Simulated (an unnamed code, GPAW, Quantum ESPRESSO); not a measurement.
# Monolayer T-SnO2: surface electronic structure, part 7 of 7

Wanted: the bands by layer, the work function or ionisation potential, and valence spectra of monolayer T-SnO2. Spin–orbit coupling is left out of the bands unless a step names it.

unnamed code, Quantum ESPRESSO 7.5 and GPAW 26.7.0; DFT, LDA, plane-wave PAW, default files, scalar-relativistic (the session's first sound run).

So far. Step 4 (Bands by layer): The largest force component on a free atom is 0.019 eV/Å, so the atoms are at rest for these settings too.

## Step 9: The same cell in GPAW

This step: DFT, LDA, PAW datasets of GPAW, plane waves, scalar-relativistic (GPAW 26.7.0).

GPAW, with its own PAW datasets and plane waves, is a further check on the main run's cell.

run.py

```python
import json
import numpy as np
from ase import Atoms
from ase.parallel import paropen
from gpaw import GPAW, PW, FermiDirac, Mixer, MixerDif, setup_paths

atoms = Atoms(['O', 'Sn', 'O'],
              cell=[[3.158797, 0.0, 0.0], [-1.579398, 2.735598, -0.0], [0.0, -0.0, 17.030747]],
              scaled_positions=[[0.0, 0.0, 0.558413], [0.333333, 0.666667, 0.5], [0.666667, 0.333333, 0.441587]],
              pbc=(True, True, True))
params = dict(mode=PW(500),
              xc='LDA',
              kpts={'size': (12, 12, 1), 'gamma': True},
              occupations=FermiDirac(0.02),
              nbands=-8,
              maxiter=200,
              txt='gs.txt',
              mixer=Mixer(0.05, 8, 80))
atoms.calc = calc = GPAW(**params)
atoms.get_potential_energy()
ef = calc.get_fermi_level()
nk, ns = len(calc.get_ibz_k_points()), calc.get_number_of_spins()
out = dict(free=atoms.get_potential_energy(force_consistent=True), ef=ef, nel=calc.get_number_of_electrons(), cell=atoms.cell[:], frac=atoms.get_scaled_positions(wrap=False),
           eig=[[calc.get_eigenvalues(k, s) for k in range(nk)] for s in range(ns)], forces=atoms.get_forces(apply_constraint=False))
out['v'] = calc.get_electrostatic_potential().mean(axis=(0, 1))
out['site_potential'] = calc.get_atomic_electrostatic_potentials()
dos = calc.dos(shift_fermi_level=False)
e = ef + np.arange(-30, 12, 0.05)
out['e'], out['dos'] = e - ef, dos.raw_dos(e, width=0.12)
kpts = [[0.333333, 0.333333, 0.0], [0.316667, 0.316667, 0.0], [0.3, 0.3, 0.0], [0.283333, 0.283333, 0.0], ..., [0.35, 0.3, 0.0]]  # list cut here
bands = calc.fixed_density(kpts=kpts, symmetry='off', txt='bands.txt', convergence={'bands': -2})
out['band_e'] = [[bands.get_eigenvalues(k, s) for k in range(len(kpts))] for s in range(ns)]
bands.write('bands.gpw', mode='all')
with paropen('out.json', 'w') as f:
    json.dump(out, f, default=lambda a: a.tolist())
```

Command:

```
$ OMP_NUM_THREADS=1 mpirun -n 4 gpaw python run.py > run.log
```

Numbers of over 12 decimals in the logs are rounded to 6 here.

Output:

```text
__  _  _
 | _ |_)|_||  |
 |__||  | ||/\| - 26.7.0

units:  Angstrom and eV
cores:  4
OpenMP: True

Versions:

Paths:

Git-hashes:

OMP_NUM_THREADS: 1

Environment variables:
  GPAW_CPUPY:          False
  GPAW_DEBUG:          False
  GPAW_MPI_BACKEND:    cgpaw
  GPAW_MPI_OPTIONS:    None
  GPAW_NO_C_EXTENSION: False
  GPAW_NO_GPU_MPI:     False
  GPAW_TRACE:          False
  GPAW_USE_GPUS:       False

Input parameters:
  mode=PW(ecut=500.0),
  kpts=MonkhorstPack(size=(12, 12, 1), gamma=True),
  maxiter=200,
  mixer=Pulay(name='pulay', nmaxold=8, beta=0.05, weight=80, sigma=0.015, g_ss=None),
  nbands=-8,
  occupations=Occupations(name='fermi-dirac', width=0.02, fixmagmom=False),
  xc=XC(name='LDA')

Diagonalizing LCAO Hamiltonian
Converting LCAO to pw mode

       O Sn

            O

Atoms  # Å, Bohr magnetons
|   | symbol |         x |        y |        z |    initial magnetic moments |
|---|--------|-----------|----------|----------|-----------------------------|
| 0 |      O |  0.000000 | 0.000000 | 9.510191 | ( 0.0000,  0.0000,  0.0000) |
| 1 |     Sn | -0.000001 | 1.823733 | 8.515374 | ( 0.0000,  0.0000,  0.0000) |
| 2 |      O |  1.579400 | 0.911865 | 7.520556 | ( 0.0000,  0.0000,  0.0000) |

Unit cell  # Å
| periodic |         x |         y |         z |   lengths |     angles |
|----------|-----------|-----------|-----------|-----------|------------|
|      yes |  3.158797 |  0.000000 |  0.000000 |  3.158797 |  90.000000 |
|      yes | -1.579398 |  2.735598 | -0.000000 |  3.158796 |  90.000000 |
|      yes |  0.000000 | -0.000000 | 17.030747 | 17.030747 | 119.999996 |

Number of symmetries: 1
Symmetry operations  # r_c * U_cc + t_c -> r_c
|   | kind |            matrix            |
|---|------|------------------------------|
| 0 |  E   |  1, 0, 0,  0, 1, 0,  0, 0, 1 |

BZ-sampling:
  Number of BZ points: 144
  Number of IBZ points: 74

  Monkhorst-Pack size: [12, 12, 1]
  Monkhorst-Pack shift: [0.041667, 0.041667, 0.0]

K-points  # in reciprocal-cell coordinates
|     |                                coordinates |     weight |
|-----|--------------------------------------------|------------|
|   0 | ( -0.00000000,  -0.00000000,   0.00000000) | 0.00694444 |
|   1 | ( -0.00000000,   0.08333333,   0.00000000) | 0.01388889 |
|   2 | ( -0.00000000,   0.16666667,   0.00000000) | 0.01388889 |
|   3 | ( -0.00000000,   0.25000000,   0.00000000) | 0.01388889 |
|   4 | ( -0.00000000,   0.33333333,   0.00000000) | 0.01388889 |
|   5 | ( -0.00000000,   0.41666667,   0.00000000) | 0.01388889 |
|   6 | ( -0.00000000,   0.50000000,   0.00000000) | 0.00694444 |
|   7 | (  0.08333333,  -0.41666667,   0.00000000) | 0.01388889 |
|   8 | (  0.08333333,  -0.33333333,   0.00000000) | 0.01388889 |
|   9 | (  0.08333333,  -0.25000000,   0.00000000) | 0.01388889 |
| ... |                                            |            |
|  73 | (  0.50000000,   0.50000000,   0.00000000) | 0.00694444 |

Plane wave coefficients: 3752
Cutoff: 500.0 eV

Spin-components: 1 (collinear spins)
Bands:           21
Projectors:      16
Spin-degeneracy: 2
Datatype:        complex128

  Storage: CPU
  Wave functions: 92_867_040 bytes (23_216_760 per core)
  Projectors: 101_711_520 bytes (25_427_880 per core)

Parallelization:
  kpt:    4
  domain: 1
  band:   1

Density:
  Valence electrons: 26.0
  Components: 1
  Grid points: [18 18 90]
  Charge: 0.0  # |e|

Potential:
  Grid points: [18 18 90]

species:
  O:
    name:    Oxygen
    Z:       8.0
    valence: 6
    core:    2
    charge:  0.0  # [|e|]
    file:    O.LDA.gz
    compensation charges:
      type: gauss
      rc: 0.21  # [Å]
      lmax: 2
    cutoffs:
      filter: 1.17  # [Å]
      core: 0.83  # [Å]
    projectors
    | kind |    occ | energy [eV] | rcut [Å] |
    |------|--------|-------------|----------|
    |   2s |  2.000 |     -23.752 |    0.688 |
    |   2p |  4.000 |      -9.195 |    0.598 |
    |    s |        |       3.459 |    0.688 |
    |    p |        |      18.016 |    0.598 |
    |    d |        |       0.000 |    0.619 |

    Using partial waves for O as LCAO basis

  Sn:
    name:    Tin
    Z:       50.0
    valence: 14
    core:    36
    charge:  0.0  # [|e|]
    file:    Sn.LDA.gz
    compensation charges:
      type: gauss
      rc: 0.38  # [Å]
      lmax: 2
    cutoffs:
      filter: 2.23  # [Å]
      core: 2.35  # [Å]
    projectors
    | kind |    occ | energy [eV] | rcut [Å] |
    |------|--------|-------------|----------|
    |   5s |  2.000 |     -10.799 |    1.201 |
    |   5p |  2.000 |      -3.869 |    1.270 |
    |   4d | 10.000 |     -25.910 |    1.185 |
    |    s |        |      16.413 |    1.201 |
    |    p |        |      23.342 |    1.270 |
    |    d |        |       1.302 |    1.185 |

    Using partial waves for Sn as LCAO basis

Reference energy: -171921.402948  # eV

eigensolver:
  PPCG
  Converge bands: occupied
  niter=2

density mixing:
  Pulay-Mixer
  Linear mixing parameters: 0.05
  Old densities: 8
  Fourier metric: weight=80, sigma=0.015

occupation numbers:
  Fermi-Dirac:
    width: 0.0200  # eV

poisson solver:
  ecut: 4000.0  # eV

xc functional:
  name: None

convergence criteria:
- Maximum [total energy] change in last 3 cyles: 0.0005 eV / valence electron
- Maximum integral of absolute [dens]ity change: 0.0001 electrons / valence electron
- Maximum integral of absolute [eigenst]ate change: 4e-08 eV^2 / valence electron
maximum number of iterations: 200

SCF iterations
|iter     |      energy | eigst |  dens |
|---------|-------------|-------|-------|
|iter:   1|  -23.002681 | +0.24 |       |
|iter:   2|  -22.304374 | -1.47 | -0.90 |
|iter:   3|  -20.452107 | -0.80 | -0.96 |
|iter:   4|  -20.419892 | -2.27 | -1.37 |
|iter:   5|  -20.362523 | -2.58 | -1.50 |
|iter:   6|  -20.363549 | -3.73 | -2.51 |
|iter:   7|  -20.362371c| -4.33 | -2.55 |
|iter:   8|  -20.362457c| -4.84 | -3.02 |
|iter:   9|  -20.362380c| -5.15 | -3.25 |
|iter:  10|  -20.362381c| -6.29 | -3.89 |
|iter:  11|  -20.362380c| -6.82 | -3.95 |
|iter:  12|  -20.362380c| -7.46c| -4.75c|

Converged in 12 steps
Energy contributions relative to reference atoms: (reference = -171921.402948)

Energy contributions:
  Kinetic:          28.974415
  Coulomb:         -24.626589
  Zero:             -0.326708
  External:          0.000000
  Xc:              -24.383498
  Entropy:          -0.000000
  Spinorbit:         0.000000
  ----------------------------
  Free energy:     -20.362380
  Extrapolated:    -20.362380

dipole moment: (-7.403534, -5.976492, 0.000001)  # |e|*Ang

Fermi level: -3.719
Eigenvalues  # (at kpt = [-0.000, -0.000, 0.000])
| band index |      eig [eV] | occ [0-2] |
|------------|---------------|-----------|
|          0 |       -25.116 |     2.000 |
|        ... |               |           |
|          5 |       -23.192 |     2.000 |
|          6 |       -21.340 |     2.000 |
|          7 |        -8.844 |     2.000 |
|          8 |        -6.601 |     2.000 |
|          9 |        -6.601 |     2.000 |
|         10 |        -6.051 |     2.000 |
|         11 |        -6.018 |     2.000 |
|         12 |        -6.018 |     2.000 |
|         13 |        -2.412 |     0.000 |
|         14 |         0.574 |     0.000 |
|         15 |         3.015 |     0.000 |
|         16 |         3.177 |     0.000 |
|         17 |         3.987 |     0.000 |
|         18 |         5.109 |     0.000 |
|         19 |         6.316 |     0.000 |
|         20 |         6.316 |     0.000 |

Gap: 2.927 eV
Transition (v -> c):
  (s=0, k=39, n=12, [0.25, 0.25, 0.00]) -> (s=0, k=0, n=13, [-0.00, -0.00, 0.00])
Direct/indirect transitions are different
Direct gap: 3.606 eV
Transition at: (s=0, k=0, n=12, [-0.00, -0.00, 0.00])

Forces  # eV/Ang
|        x |        y |        z |
|----------|----------|----------|
| -0.00002 | -0.00002 | -0.19889 |  # O    0
|  0.00003 | -0.00002 |  0.00012 |  # Sn   1
| -0.00001 |  0.00002 |  0.19840 |  # O    2

```

This step gave:

```yaml
free_energy: -20.36 eV
fermi_energy: -3.719 eV
gap_on_the_k_mesh: 2.927 eV
ionisation_potential_upper_face: 8.692 eV
upper_vacuum_level_less_the_lowest_empty_level_kohn_sham_affinity: 5.765 eV
ionisation_potential_lower_face: 8.692 eV
```

A(k,E), total over k along the path and E. Zero: valence-band maximum.

Ten even steps from '0' (0.02 eV⁻¹) to '9' (3.66 eV⁻¹), each cell a mean:
```
000000120000000001200000000000
000000012000000021000000000000
000000001200000210000000000000
000000000121012100000000000000
000000000002321000000000000000
000000000000000000000000000000
000000000000000000000000000000
000000000000000000000000000000
000000000000000000000000000000
111111100000000000011111111111
655433333332223445555555555556
112233455678996543322222222111
000012333347876443333333320000
000232112463235532111111122100
013211234410001333310000001210
321123232000000023233211100123
223321220012221001311122232122
653223100222122210022100012566
111210012100000121001232332111
000000120000000002200001100000
000002200000000000120000000000
000121000000000000012100000000
```
Columns: k along the path (Å⁻¹) from 0 to 3.14; rows upwards: E (eV) from -6.08 to 5.23.

Peaks of A(k,E) at the labelled points: for each region the eleven nearest the zero at most, each over 6 % of that point's highest, and the highest may be left out; weight and spread sum the levels within three half widths or 0.3 eV, so near peaks share levels. Peaks of the spectral function:

| point | weight on | E (eV) | A (1/eV) | weight near the peak | rms spread of levels (eV) |
| --- | --- | --- | --- | --- | --- |
| K | total | -3.72 | 3.259 | 2 | 0 |
| K | total | -2.76 | 1.743 | 1 | 0 |
| K | total | -0.16 | 3.203 | 2 | 0 |
| K | top | -3.72 | 0.184 | 0.113 | 0 |
| K | top | -2.78 | 0.085 | 0.047 | 0 |
| K | top | -0.16 | 0.359 | 0.225 | 0 |
| K | middle | -3.72 | 0.842 | 0.524 | 0 |
| K | middle | -2.78 | 0.193 | 0.096 | 0 |
| K | middle | -0.16 | 0.585 | 0.365 | 0 |
| Γ | total | -3.5 | 1.642 | 1 | 0 |
| Γ | total | -1.26 | 3.723 | 5 | 0.281 |
| Γ | total | -0.7 | 5.105 | 5 | 0.281 |
| Γ | total | 2.92 | 1.62 | 1 | 0 |
| Γ | top | -3.5 | 0.148 | 0.092 | 0 |
| Γ | top | -1.22 | 0.11 | 0.229 | 0.225 |
| Γ | top | -0.7 | 0.299 | 0.229 | 0.225 |
| Γ | top | 2.92 | 0.144 | 0.09 | 0 |
| Γ | middle | -3.5 | 0.584 | 0.361 | 0 |
| Γ | middle | -1.24 | 0.658 | 0.942 | 0.273 |
| Γ | middle | -0.7 | 1.014 | 0.942 | 0.273 |
| Γ | middle | 2.92 | 0.563 | 0.351 | 0 |
| M | total | -4.44 | 1.64 | 1 | 0 |
| M | total | -3.1 | 1.659 | 1 | 0 |
| M | total | -1.26 | 1.738 | 1 | 0 |
| M | total | -0.26 | 2.483 | 2 | 0.114 |
| M | top | -4.44 | 0.091 | 0.056 | 0 |
| M | top | -3.1 | 0.044 | 0.024 | 0 |
| M | top | -1.26 | 0.193 | 0.115 | 0 |
| M | top | -0.14 | 0.243 | 0.169 | 0.094 |
| M | middle | -4.44 | 0.364 | 0.222 | 0 |
| M | middle | -3.1 | 0.394 | 0.238 | 0 |
| M | middle | -1.26 | 0.377 | 0.223 | 0 |
| M | middle | -0.14 | 0.436 | 0.301 | 0.093 |

From the valence-band maximum. Planar mean, electrostatic potential against z:

| z (Å) | planar mean, electrostatic potential (eV) |
| --- | --- |
| 0.0 | 8.69 |
| 0.5 | 8.69 |
| 1.0 | 8.69 |
| 1.5 | 8.69 |
| 2.0 | 8.69 |
| 2.5 | 8.69 |
| 3.0 | 8.69 |
| 3.5 | 8.69 |
| 4.0 | 8.69 |
| 4.5 | 8.69 |
| 5.0 | 8.68 |
| 5.5 | 8.67 |
| 6.0 | 8.57 |
| 6.5 | 8.01 |
| 7.0 | 4.50 |
| 7.5 | -8.82 |
| 8.0 | -10.9 |
| 8.5 | -20.7 |
| 9.0 | -11.4 |
| 9.5 | -9.22 |
| 10.0 | 3.94 |
| 10.5 | 7.94 |
| 11.0 | 8.56 |
| 11.5 | 8.67 |
| 12.0 | 8.68 |
| 12.5 | 8.69 |
| 13.0 | 8.69 |
| 13.5 | 8.69 |
| 14.0 | 8.69 |
| 14.5 | 8.69 |
| 15.0 | 8.69 |
| 15.5 | 8.69 |
| 16.0 | 8.69 |
| 16.5 | 8.69 |

The DOS has structure finer than the step of the table below, so its rows give means over 1 eV, whole bins alone (the curve runs from -21.7 to 7.92 eV). Peaks (eV: height): -20.2: 3.96, -19.3: 17.4, -14.7: 3.49, -1.4: 3.85, -0.1: 6.4, 5.9: 2.13.

DOS against E, zero at the valence-band maximum; means over each step:

| E (eV) | DOS (states/eV/cell) |
| --- | --- |
| -21 | 0.0565 |
| -20 | 3.31 |
| -19 | 6.64 |
| -18 | 0.359 |
| -17 | 1.06 |
| -16 | 0.775 |
| -15 | 1.66 |
| -14 | 0.151 |
| -13 | 0 |
| -12 | 0 |
| -11 | 0 |
| -10 | 0 |
| -9 | 0 |
| -8 | 0 |
| -7 | 0.259 |
| -6 | 0.993 |
| -5 | 0.479 |
| -4 | 1.85 |
| -3 | 1.66 |
| -2 | 1.39 |
| -1 | 2.29 |
| 0 | 3.09 |
| 1 | 0 |
| 2 | 0 |
| 3 | 0.0949 |
| 4 | 0.170 |
| 5 | 0.413 |
| 6 | 1.24 |
| 7 | 0.713 |

Levels are drawn here with a half width of 0.2 eV, so heights of A(k,E) don't compare between steps with other widths.

## Step 10: Cross-check between programs

Each program ran the same cell and functional with its own potentials and basis. Levels are from each run's zero of energy.

| quantity | unnamed code | QE | GPAW |
| --- | --- | --- | --- |
| ionisation potential, upper face (eV) | 8.69 | 8.70 | 8.69 |
| level at K (eV) | -3.70 | -3.71 | -3.72 |
| level at K (eV) | -2.75 | -2.76 | -2.77 |
| level at K (eV) | -0.15 | -0.15 | -0.16 |
| level at Γ (eV) | -1.24 | -1.23 | -1.26 |
| level at Γ (eV) | -0.70 | -0.69 | -0.71 |
| level at Γ (eV) | -0.68 | -0.68 | -0.68 |
| level at Γ (eV) | 2.94 | 2.94 | 2.93 |
| level at M (eV) | -3.07 | -3.07 | -3.09 |
| level at M (eV) | -1.24 | -1.24 | -1.25 |
| level at M (eV) | -0.34 | -0.34 | -0.35 |
| level at M (eV) | -0.13 | -0.13 | -0.12 |

## Step 11: What came out

| Quantity | Value |
| --- | --- |
| ionisation potential | 8.69 eV |
| electron affinity (Kohn–Sham) | 5.75 eV |

What this shows: The valence top of monolayer T-SnO2 lies 8.69 eV below the vacuum and the lowest empty level 5.75 eV. The gap on the path is indirect, from a point between K and Γ to Γ. The scalar-relativistic gap is 1.17 eV wider than in the crystal as given, the usual direction, since the bands that disperse along the stacking narrow in few sheets; relaxation of the sheet may add to it. At 21.2 eV the valence spectrum has its highest listed peaks within 10.8 eV at 0.3 eV (O 2p), 1.4 eV (O 2p) and 3.0 eV (O 2p). At 1486.7 eV the valence spectrum has its highest listed peaks within 13 eV at 0.4 eV (O 2p), 1.4 eV (mixed, O 2p leading), 4.0 eV (mixed, Sn 5p leading) and 6.3 eV (Sn 5s), and the deeper Sn 4d line at 19.4 eV is higher still (without the spin–orbit splitting that a measurement shows). The shell named is the one with most of the intensity, cross sections included, not always the one with most states there. The plane-wave programs agree on the ionisation potential, upper face to 0.01 eV. Over the 11 levels in this table, those of QE differ from the unnamed code's by 0.004 eV on average and 0.008 eV at most, matching each to the nearest level within 0.3 eV. Over the 11 levels in this table, those of GPAW differ from the unnamed code's by 0.012 eV on average and 0.026 eV at most, matching each to the nearest level within 0.3 eV. The structure comes from a computed Materials Project entry, not from a measurement. Semilocal functionals put filled localised shells such as Sn 4d too near the top of the filled states. Spin–orbit coupling is left out, which matters for the heavy atoms here. The affinity uses the Kohn–Sham gap, which is too small, so the true affinity is lower and the true ionisation potential usually higher.

[Logs are printed without paths, hosts, clocks, repeated set-up lines and the standing remarks that a program may print on its own settings, such as how far it seeks lower states.]

[Hosts, paths, dates, database ids (printed as entryN), source tags and the programs' standing remarks are cut or masked in the printed files.]

[Maps of the electrostatic potential energy from the unnamed code leave out the sawtooth potential of an applied field or a dipole correction, so their vacuum need not be flat; work functions include it.]
